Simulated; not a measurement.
GeS (Pnma), computed twice by G0W0.

```xyz
8
Lattice="10.4810 0.0000 0.0000 0.0000 3.6460 0.0000 0.0000 0.0000 4.2990" Properties=species:S:1:pos:R:3 pbc="T T T"
Ge    1.2797    0.9115    0.5490
Ge    3.9608    2.7345    2.6985
Ge    6.5202    0.9115    1.6005
Ge    9.2013    2.7345    3.7500
S     8.9036    0.9115    2.1594
S     6.8179    2.7345    0.0099
S     3.6631    0.9115    4.2891
S     1.5774    2.7345    2.1396
```

The cell and positions come from the Crystallography Open Database and are kept as given unless a step says otherwise.

The first (start PBE with 10 % screened exact exchange, 2×4×4 mesh, 685 empty bands, screening to 150 eV, PAW set soft_1 files; 1 × NVIDIA H100 80GB HBM3 (shared by 6 runs) with 3 threads of AMD EPYC 7R13 (Zen 3), shared host) gave, on its mesh: starting gap 1.35 eV, G0W0 gap 1.68 eV, RPA ε∞ (mean) 11.37, 2.7 min.

The second gave: starting gap 2.33 eV, G0W0 gap 2.10 eV, RPA ε∞ (mean) 7.61, 2.9 min.

Q: What was changed in the input? Choose among start, files, mesh, bands and cutoff, frequency model or another key.

Changed: start from PBE with 10 % screened exact exchange to PBE with 50 % screened exact exchange. A jump of this size in the start, with ε∞ moving the other way, marks another functional. Other changes could give like numbers; this is the one that was made.

Limits: not at the basis limit; no spin-orbit coupling; coarse k mesh.

[Paths, hosts, dates, memory and timing lines, banners, echoed tables and standing remarks are left out of the program output.]

[Logs are printed without paths, hosts, clocks, repeated set-up lines and the standing remarks that a program may print on its own settings, such as how far it seeks lower states.]

[Runs of the session that timed out or met a known fault of the program may be left out.]

[Cells called generated may have been cut or substituted from an entry of the Crystallography Open Database or the Materials Project.]

[Hosts, paths, dates, database ids (printed as entryN), source tags and the programs' standing remarks are cut or masked in the printed files.]
